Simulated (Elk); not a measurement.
# SrMn2P2: which magnetic order is lowest, part 2 of 3

Does SrMn2P2 prefer parallel or opposed moments, or none?

Elk 11.2.3 (patched build); PBE; all-electron APW+lo, Dirac cores, scalar-relativistic bands.

So far, largest spin moment in the muffin-tin sphere (μB): step 2 (start 1: ferro ++) 2.06.

**3. Run 2 (antiferro +-)**

Another pattern of signs weighs the neighbour shells otherwise.

The input, elk.in:

```
tasks
  0

xctype
  20

reducebf
  0.5

epsengy
  1e-05

maxscl
  100

rgkmax
  7.0

nempty
  12

swidth
  0.003

lmaxi
  3

spinpol
  .true.

sppath
  './'

avec
  7.27870795991 0.00000000000 0.00000000000
  -3.63935397995 6.30354600004 0.00000000000
  0.00000000000 0.00000000000 13.46571026337

atoms
  3
  'Sr.in'
  1
  0.0000000000 0.0000000000 0.0000000000   0.000000 0.000000 0.000000
  'Mn.in'
  2
  0.6666666700 0.3333333300 0.3877740000   0.000000 0.000000 -0.175000
  0.3333333300 0.6666666700 0.6122260000   0.000000 0.000000 0.175000
  'P.in'
  2
  0.6666666700 0.3333333300 0.7059410000   0.000000 0.000000 0.000000
  0.3333333300 0.6666666700 0.2940590000   0.000000 0.000000 0.000000

ngridk
  8 8 4
```

Command:

```bash
> OMP_NUM_THREADS=4 elk
```

Numbers of over 12 decimals in the logs are rounded to 6 here.

The log of the run:

```text
Warning(gndstate): core states of species 3 leak from the muffin-tin :   0.8808549571E-03

--- INFO.OUT ---
┌─────────────────────────┐
│ Elk code version 11.2.3 │
└─────────────────────────┘

All units are atomic (Hartree, Bohr, etc.)

┌─────────────────────────────────────────────────┐
│ Ground-state run starting from atomic densities │
└─────────────────────────────────────────────────┘

Lattice vectors :
   7.278707960       0.000000000       0.000000000
  -3.639353980       6.303546000       0.000000000
   0.000000000       0.000000000       13.46571026

Species : 1 (Sr)
 parameters loaded from : Sr.in
 name : strontium
 nuclear charge    :   -38.00000000
 electronic charge :    38.00000000
 atomic mass :    159721.4892
 muffin-tin radius :    2.600000000
 number of radial points in muffin-tin :   1193
 inner part over the whole radius :   0.9909106339E-02
 number on inner part of muffin-tin    :    847
 approximate nuclear radius :   0.8067967193E-04
 number of mesh points to nuclear radius :    415
 atomic positions (lattice), magnetic fields (Cartesian) :
  1 :   0.00000000  0.00000000  0.00000000    0.00000000  0.00000000  0.00000000

Species : 2 (Mn)
 parameters loaded from : Mn.in
 name : manganese
 nuclear charge    :   -25.00000000
 electronic charge :    25.00000000
 atomic mass :    100145.9370
 muffin-tin radius :    2.209223289
 number of radial points in muffin-tin :    993
 inner part over the whole radius :   0.9885921301E-02
 number on inner part of muffin-tin    :    698
 approximate nuclear radius :   0.7074591925E-04
 number of mesh points to nuclear radius :    332
 atomic positions (lattice), magnetic fields (Cartesian) :
  1 :  -0.33333333  0.33333333  0.38777400    0.00000000  0.00000000 -0.17500000
  2 :   0.33333333 -0.33333333 -0.38777400    0.00000000  0.00000000  0.17500000

Species : 3 (P)
 parameters loaded from : P.in
 name : phosphorus
 nuclear charge    :   -15.00000000
 electronic charge :    15.00000000
 atomic mass :    56461.71230
 muffin-tin radius :    2.025121348
 number of radial points in muffin-tin :    793
 inner part over the whole radius :   0.9854957698E-02
 number on inner part of muffin-tin    :    552
 approximate nuclear radius :   0.6081821256E-04
 number of mesh points to nuclear radius :    250
 atomic positions (lattice), magnetic fields (Cartesian) :
  1 :  -0.33333333  0.33333333 -0.29405900    0.00000000  0.00000000  0.00000000
  2 :   0.33333333 -0.33333333  0.29405900    0.00000000  0.00000000  0.00000000

Total number of atoms per unit cell :    5
Total muffin-tin volume :    233.5312778
 ratio of muffin-tin to unit cell volume :   0.3779867435

Spin treatment :
 spin-polarised
 global magnetic field (Cartesian) :    0.000000000       0.000000000       0.000000000
 collinear magnetisation in z-direction

Number of Bravais lattice symmetries :   24
Number of crystal symmetries         :   12
Crystal has inversion symmetry
Real symmetric eigensolver will be used

k-point grid :      8     8     4
k-point offset :    0.000000000       0.000000000       0.000000000
k-point set is reduced with full crystal symmetry group
Total number of k-points :       35

Muffin-tin radius times maximum |G+k| :    7.000000000
 using average radius
Maximum |G+k| for APW functions       :    3.162072684
Maximum (1/2)|G+k|²                   :    4.999351829
Maximum |G| for potential and density :    12.00000000
Constant for pseudocharge density :    8
 order of it for each species :   15  15  15
 order of it for pair densities of each species (exact exchange by exxq0 0: 15) :   13  10   7
Radial integration step length :    1

G-vector grid sizes :     28    28    54
Number of G-vectors :    17979

Maximum angular momentum used for
 APW functions            :    8
 outer part of muffin-tin :    6
 inner part of muffin-tin :    3

Number of empty states         :     60
Total number of valence states :    172
Total number of core states    :     68

Third-order local-orbitals added for an l without core states : T
Total number of local-orbitals :     64

Exchange-correlation functional :     20     0     0
 Perdew-Burke-Ernzerhof, Phys. Rev. Lett. 77, 3865 (1996)
 gradient requirement :    1
 generalised gradient approximation (GGA)

Smearing type :    3
 Fermi-Dirac
Smearing width :   0.3000000000E-02
Effective electronic temperature (K) :    947.3250744

Mixing type :    3
 Broyden mixing, J. Phys. A: Math. Gen. 17, L317 (1984)

Kohn-Sham potential initialised from atomic data

┌──────────────────────────────┐
│ Self-consistent loop started │
└──────────────────────────────┘

┌─────────────────┐
│ Loop number : 1 │
└─────────────────┘

Energies :
 Fermi                       :     0.161213
 sum of occupied eigenvalues :     -3605.3794391086
 electron kinetic            :      6308.5606665519
 core electron kinetic       :      6006.1732692414
 Coulomb                     :     -12234.660164327
 Coulomb potential           :     -9566.5374090931
 nuclear-nuclear             :     -836.49162167541
 electron-nuclear            :     -13249.522574184
 Hartree                     :      1851.3540315328
 Madelung                    :     -7451.3914597802
 xc potential                :     -347.17352534893
 xc effective B-field        :    -0.225863
 external B-field            :      0.000000
 exchange                    :     -251.26569233371
 correlation                 :     -5.376121
 electron entropic           :    -0.30708258142214E-02
 total energy                :     -6182.7443822975
 (external B-field energy excluded from total)

Density of states at Fermi energy :    108.7018684
 (states/Hartree/unit cell)

Estimated indirect band gap :   0.2173045491E-02
 from k-point 10 to k-point 9
Estimated direct band gap   :   0.2028401114E-01
 at k-point 10

Charges :
 core                        :    68.00000000
 valence                     :    50.00000000
 interstitial                :    8.690718846
 muffin-tins (core leakage)
  species : 1 (Sr)
   atom 1                    :    35.91015275     (  0.2902403400E-04)
  species : 2 (Mn)
   atom 1                    :    23.66869088     ( -0.2199023044E-06)
   atom 2                    :    23.66869088     ( -0.2199023044E-06)
  species : 3 (P)
   atom 1                    :    13.03087332     (  0.8911063930E-03)
   atom 2                    :    13.03087332     (  0.8911063930E-03)
 total in muffin-tins        :    109.3092812
 total calculated charge     :    117.9979615
 total charge                :    118.0000000
 error                       :   0.2038525860E-02

Moments :
 interstitial                :   0.4801074306E-16
 muffin-tins
  species : 1 (Sr)
   atom 1                    :  -0.2078367264E-21
  species : 2 (Mn)
   atom 1                    :    2.398469440
   atom 2                    :   -2.398469440
  species : 3 (P)
   atom 1                    :   0.1725191204E-01
   atom 2                    :  -0.1725191204E-01
 total in muffin-tins        :  -0.3469446952E-17
 total moment                :   0.4454129611E-16

[... earlier loops left out ...]

┌──────────────────┐
│ Loop number : 24 │
└──────────────────┘

Energies :
 Fermi                       :     0.279930
 sum of occupied eigenvalues :     -3593.5646422310
 electron kinetic            :      6308.4968771721
 core electron kinetic       :      6005.4276028499
 Coulomb                     :     -12233.492028254
 Coulomb potential           :     -9569.0033529799
 nuclear-nuclear             :     -836.49162167541
 electron-nuclear            :     -13244.603036483
 Hartree                     :      1847.6026299045
 Madelung                    :     -7448.9903517637
 xc potential                :     -332.77932878648
 xc effective B-field        :    -0.278837
 external B-field            :      0.000000
 exchange                    :     -251.09414463290
 correlation                 :     -5.375556
 electron entropic           :    -0.29562352535792E-02
 total energy                :     -6181.4678077100
 (external B-field energy excluded from total)

Density of states at Fermi energy :    103.1184213
 (states/Hartree/unit cell)

Estimated indirect band gap :   0.3471181290E-02
 from k-point 8 to k-point 9
Estimated direct band gap   :   0.1339181775E-01
 at k-point 3

Charges :
 core                        :    68.00000000
 valence                     :    50.00000000
 interstitial                :    9.016227172
 muffin-tins (core leakage)
  species : 1 (Sr)
   atom 1                    :    36.04640003     (  0.2855493948E-04)
  species : 2 (Mn)
   atom 1                    :    23.51699292     ( -0.2199028213E-06)
   atom 2                    :    23.51699292     ( -0.2199028213E-06)
  species : 3 (P)
   atom 1                    :    12.95169348     (  0.8808549571E-03)
   atom 2                    :    12.95169348     (  0.8808549571E-03)
 total in muffin-tins        :    108.9837728
 total calculated charge     :    117.9979966
 total charge                :    118.0000000
 error                       :   0.2003374776E-02

Moments :
 interstitial                :  -0.1959101091E-15
 muffin-tins
  species : 1 (Sr)
   atom 1                    :  -0.6789750411E-21
  species : 2 (Mn)
   atom 1                    :    2.658825901
   atom 2                    :   -2.658825901
  species : 3 (P)
   atom 1                    :   0.2793249843E-01
   atom 2                    :  -0.2793249843E-01
 total in muffin-tins        :  -0.8951173136E-15
 total moment                :  -0.1091027423E-14

┌──────────────────────────────┐
│ Self-consistent loop stopped │
└──────────────────────────────┘

Warning : core states of species 3 leak from the muffin-tin :   0.8808549571E-03

Wrote STATE.OUT
```

It took 3.9 min on 4 threads of Arm Neoverse V2, shared host; peak memory 0.46 GiB; 15 min of CPU time.

Spin moment in the muffin-tin sphere by atom:

```tsv
atom	spin moment in the muffin-tin sphere (μB)
Sr1	0.00
Mn2	2.66
Mn3	-2.66
P4	0.03
P5	-0.03
```

Numbers from this step:

* density of states at the Fermi level: 3.790 states/eV/cell
* moment between the spheres: 0 μB
* magnetization: 0 μB
* final state: antiferromagnetic

It lies 59.3 meV a seeded atom under the first start, and its largest moment is 2.66 μB against 2.06 μB.

**4. Run 3 (no spin polarisation)**

This run holds no moments, which gives a state to set the others against.

Changes to elk.in since step 3:

```diff
@@ -5,5 +5,2 @@
   20
-
-reducebf
-  0.5
 
@@ -27,5 +24,2 @@
 
-spinpol
-  .true.
-
 sppath
@@ -45,4 +39,4 @@
   2
-  0.6666666700 0.3333333300 0.3877740000   0.000000 0.000000 -0.175000
-  0.3333333300 0.6666666700 0.6122260000   0.000000 0.000000 0.175000
+  0.6666666700 0.3333333300 0.3877740000   0.000000 0.000000 0.000000
+  0.3333333300 0.6666666700 0.6122260000   0.000000 0.000000 0.000000
   'P.in'
```

Command:

```bash
> OMP_NUM_THREADS=4 elk
```

The log of the run:

```text
Warning(gndstate): core states of species 3 leak from the muffin-tin :   0.8737972181E-03

--- INFO.OUT ---
┌─────────────────────────┐
│ Elk code version 11.2.3 │
└─────────────────────────┘

All units are atomic (Hartree, Bohr, etc.)

┌─────────────────────────────────────────────────┐
│ Ground-state run starting from atomic densities │
└─────────────────────────────────────────────────┘

Lattice vectors :
   7.278707960       0.000000000       0.000000000
  -3.639353980       6.303546000       0.000000000
[...]
atom 2                    :    23.54101943     ( -0.2199031233E-06)
  species : 3 (P)
   atom 1                    :    12.91627701     (  0.8737972181E-03)
   atom 2                    :    12.91627701     (  0.8737972181E-03)
 total in muffin-tins        :    108.9601234
 total calculated charge     :    117.9980127
 total charge                :    118.0000000
 error                       :   0.1987309585E-02

┌──────────────────────────────┐
│ Self-consistent loop stopped │
└──────────────────────────────┘

Warning : core states of species 3 leak from the muffin-tin :   0.8737972181E-03

Wrote STATE.OUT

[key lines of the parts left out:]
total energy                :     -6181.4475039423
```

It took 24 s on 4 threads; peak memory 0.18 GiB; 91 s of CPU time.

Read from the output:

- density of states at the Fermi level: 7.562 states/eV/cell
- final state: non-magnetic (no spin polarisation)

It lies 217 meV a seeded atom over the first start.

**5. Ranking**

These are free energies at a smearing of 0.0816 eV, so its entropy term is in the differences. They are divided by the number of seeded atoms, so that cells of unlike size compare.

Orders:

```tsv
start	final state	typed order kept	energy over the lowest (meV a seeded atom)	largest sphere moment (μB)	net moment (μB a primitive cell)	DOS at the Fermi level (states/eV a primitive cell)	mesh matched	CPU time (s)
ferro ++	ferromagnetic	yes	59.32	2.06	4.136	3.538	yes	837.5
antiferro +-	antiferromagnetic	yes	0	2.659	0	3.79	yes	898.3
no spin polarisation	non-magnetic	-	276.2	0	0	7.562	yes	91.42
```

[end of part 2 of 3]

[Logs and program files are shortened in this print: banners, set-up blocks, solver, clock and traceback lines can be left out without a mark of their own.]

[Logs are printed without paths, hosts, clocks, repeated set-up lines and the standing remarks that a program may print on its own settings, such as how far it seeks lower states.]

[Hosts, paths, dates, database ids (printed as entryN), source tags and the programs' standing remarks are cut or masked in the printed files.]

[Where a cell is said to come from a database of computed structures, the database is the Materials Project.]
